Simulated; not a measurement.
# Where Te_O puts its levels in the gap of Li2O (Fm-3m), part 2 of 2

Aim: at which Fermi levels does Te_O in Li2O (Fm-3m) change its charge? The model is a cell of 81 host atoms with 1 O taken out and 1 Te put in.

Place-levels on PBEsol runs: charge-transition levels and formation energies with image-charge correction and potential alignment at the atomic sites; PAW set soft_1.

So far. Step 3 (Placing the levels, PBEsol): Under PBEsol the gap is 4.88 eV, (+1/0) 0.76, (0/−1) 5.16 (outside the gap) (with band filling) eV.

## 4. Effect of the sampling

The relaxations' own energies give the levels at their sampling, for comparison.

levels.relax_mesh.yaml

```yaml
host:
  run: host.relax.run
states: [qm1_M1.relax.run, q0.relax.run, qp1_M1.relax.run]
chemical_potentials:
  O:
    energy: -558.291301
    dataset: <sha256 of the dataset>
  Te:
    energy: -6901.600714
    dataset: <sha256 of the dataset>
```

Launch:

```
$ dft place-levels levels.relax_mesh.yaml -- --threads 4 --pin off --max-ram 7536MiB
```

Numbers of over 12 decimals in the logs are rounded to 6 here.

What it wrote:

```text
(+1/0) 0.838 eV above the valence edge, 4.031 eV under the conduction edge
[...]
formation energy of charge +1: +6.730 eV with the Fermi level at the valence edge
formation energy of charge 0: +7.568 eV with the Fermi level at the valence edge
formation energy of charge -1: +12.641 eV with the Fermi level at the valence edge
  edges by pbesol, gap 4.869 eV; the host is sampled to repeats of 9.71 Å
[... the lines on each state left out ...]
```

Wall time 0.13 s (4 threads of Arm Neoverse V1, shared host).

Levels between neighbouring charges, in eV above the valence top:

```tsv
	gap (eV)	(+1/0)	(0/−1)
one point at (¼, ¼, ¼)	4.87	0.84	5.07
a 2×2×2 shifted mesh	4.88	0.76	5.16
```

Going from one point at (¼, ¼, ¼) to a 2×2×2 shifted mesh moves the levels that carry no band-filling term by up to 0.08 eV and formation energies against the elements by up to 0.10 eV; band-filling terms, which differ between samplings, are in these energies.

## 5. place-levels, r2SCAN

r2SCAN on the same structure is run to see how far the result rests on the functional, though not on the errors that semilocal functionals share; the sampling changes too, to one point at (¼, ¼, ¼), so differences hold both changes.

qm1_M1.r2scan/input.yaml

```yaml
crystal:
  checkpoint: "../qm1_M1.relax.run"
  host: checkpoint
total_charge: -1
basis:
  ecutwfc: 500
  xc_grid: 2
hamiltonian:
  xc: r2scan
  pseudopotentials: { kind: paw, paw: { folder: soft_1 } }
kpoints:
  mp_grid: { grid: [1, 1, 1], shift: [0.25, 0.25, 0.25] }
magnetization:
  spin_polarized: true
  initial_magnetization: 1
  spin_locking: { lock_magnetization: hard }
scf:
  occupations: { method: fermi_dirac, width: 0.01 }
  max_iter: 80
output:
  forces: true
  eigenvalues: true
  charged_corrections:
    epsilon: 2.94
    static_epsilon: 7.44
    defect_position: [0.666667, 0.333333, 0.666667]
  eigenstates: { localisation: true }
  populations: true
  efg: {}
  band_densities: [{ bands: [v1, v1] }, { bands: [c1, c1] }]
  write_density: true
  write_potential: true
  volumetric_format: npy
checkpoint:
  write: "../qm1_M1.r2scan.run"
  compress: false
  write_wavefunctions: false
  write_every: 100000
```

It took 95 s on 4 threads; peak memory 2.6 GiB; 6.2 min of CPU time.

levels.r2scan.yaml

```yaml
host:
  run: host.r2scan.run
states: [qm1_M1.r2scan.run, q0.r2scan.run, qp1_M1.r2scan.run]
geometry_from:
  qm1_M1.r2scan.run: qm1_M1.relax.run
  q0.r2scan.run: q0.relax.run
  qp1_M1.r2scan.run: qp1_M1.relax.run
  host.r2scan.run: host.relax.run
chemical_potentials:
  O:
    energy: -565.989614
    dataset: <sha256 of the dataset>
  Te:
    energy: -6994.903559
    dataset: <sha256 of the dataset>
```

Launch:

```
$ dft place-levels levels.r2scan.yaml -- --threads 4 --pin off --max-ram 7536MiB
```

What it wrote:

```text
(+1/0) 1.027 eV above the valence edge, 4.725 eV under the conduction edge
[...]
formation energy of charge +1: +6.862 eV with the Fermi level at the valence edge
formation energy of charge 0: +7.889 eV with the Fermi level at the valence edge
formation energy of charge -1: +13.859 eV with the Fermi level at the valence edge
  edges by r2scan, gap 5.752 eV; the host is sampled to repeats of 9.71 Å
[... the lines on each state left out ...]
```

The job ended after 0.24 s (4 threads).

Under r2SCAN the gap is 5.75 eV, (+1/0) 1.03, (0/−1) 5.97 (outside the gap) (with band filling) eV.

## 6. A changed set-up

A choice is tested by changing it alone.

levels.try0.yaml is levels.point.yaml with these lines changed:

```diff
-epsilon: 2.94
-static_epsilon: 7.44
+epsilon: 3.91
+static_epsilon: 9.9
```

Launch:

```
$ dft place-levels levels.try0.yaml -- --threads 4 --pin off --max-ram 7536MiB
```

What it wrote:

```text
(+1/0) 0.816 eV above the valence edge, 4.065 eV under the conduction edge
[...]
formation energy of charge +1: +6.649 eV with the Fermi level at the valence edge
formation energy of charge 0: +7.465 eV with the Fermi level at the valence edge
formation energy of charge -1: +12.629 eV with the Fermi level at the valence edge
vertical -1 to 0: no energy, since no alignment is typed
vertical +1 to 0: no energy, since no alignment is typed
  edges by pbesol, gap 4.880 eV; the host is sampled to repeats of 19.42 Å
[... the lines on each state left out ...]
```

Run time: 0.4 s. Hardware: 4 threads of Arm Neoverse V1, shared host.

The change: dielectric constants a third too high.

Levels in eV above the valence top; the changed ones are not the defect's:

```tsv
	gap (eV)	(+1/0)	(0/−1)
changed	4.88	0.82	5.16
as set up	4.88	0.76	5.16
```

The largest shift is 0.05 eV, band-filling terms included.

## 7. The ladder

Levels between neighbouring charges, in eV above each run's own valence top:

```tsv
	gap (eV)	(+1/0)	(0/−1)	CPU time a state at this stage (restarts are quicker than cold starts)
PBEsol, 2×2×2 shifted mesh	4.88	0.76	5.16	8.4 min
r2SCAN on PBEsol structures, (¼, ¼, ¼)	5.75	1.03	5.97	4.9 min
```

## 8. What came out

- gap of the host: 4.88 eV (PBEsol)
- level (plus 1/0): 0.76 eV above the valence top
- level (0/minus 1): 5.16 eV above the valence top, past the conduction bottom (5.36 eV above the valence top without the band-filling term)
- lowest of the charges placed, just above the valence top (0.02 eV): +1
- lowest of the charges placed, just below the conduction bottom (0.02 eV): 0
- lowest formation energy at mid-gap of the charges run, elemental references: 7.46 eV

**Reading.** Of the charges placed (−1, 0 and +1), the lowest changes at 0.76 eV (+1/0) above the valence top, in a gap of 4.88 eV. (+1/0) lies nearer to a band edge than the share of the finite-size correction in it (0.83 eV), and that correction holds for a localised charge alone. Charges above +1 were not placed, so these runs say nothing of levels that involve them. States placed: +1 at 1 μB; 0 at 0 μB; −1 at 1 μB. Other spin states or structures, where not listed, weren't placed. The program finds carriers beyond a band edge of the host and adds a band-filling term at charge −1 (-0.20 eV); steps to such a charge show no bound level, and a defect level inside a band would be read the same way. Te is taken at its element; compounds, which aren't counted here, bound the chemical potentials and would shift these formation energies. Going from one point at (¼, ¼, ¼) to a 2×2×2 shifted mesh moves the levels that carry no band-filling term by up to 0.08 eV and formation energies against the elements by up to 0.10 eV; band-filling terms, which differ between samplings, are in these energies. The program doubts the alignment of potentials for at least one state, a sign that the cell is small. Keep in mind: PBEsol makes the gap too small and tends to spread out bound carriers; where a gas molecule sets a chemical potential or the host's formation energy, its binding is uncorrected; spin–orbit coupling, which can matter with heavy atoms, is left out; force components of up to 0.28 eV/Å remain in a run at the final settings.

[Logs are printed without paths, hosts, clocks, repeated set-up lines and the standing remarks that a program may print on its own settings, such as how far it seeks lower states.]

[Hosts, paths, dates, database ids (printed as entryN), source tags and the programs' standing remarks are cut or masked in the printed files.]

[Where a table of states has a column of steps, it counts the stored structures, which are thinned; the runs took as many ionic steps or more.]

[A defect's name tells the site on which it was built; relaxed atoms can leave that site.]

[For some hosts the program warned that the k-mesh of the response run may be too coarse for force constants and the static dielectric constant; such warnings are not shown here.]
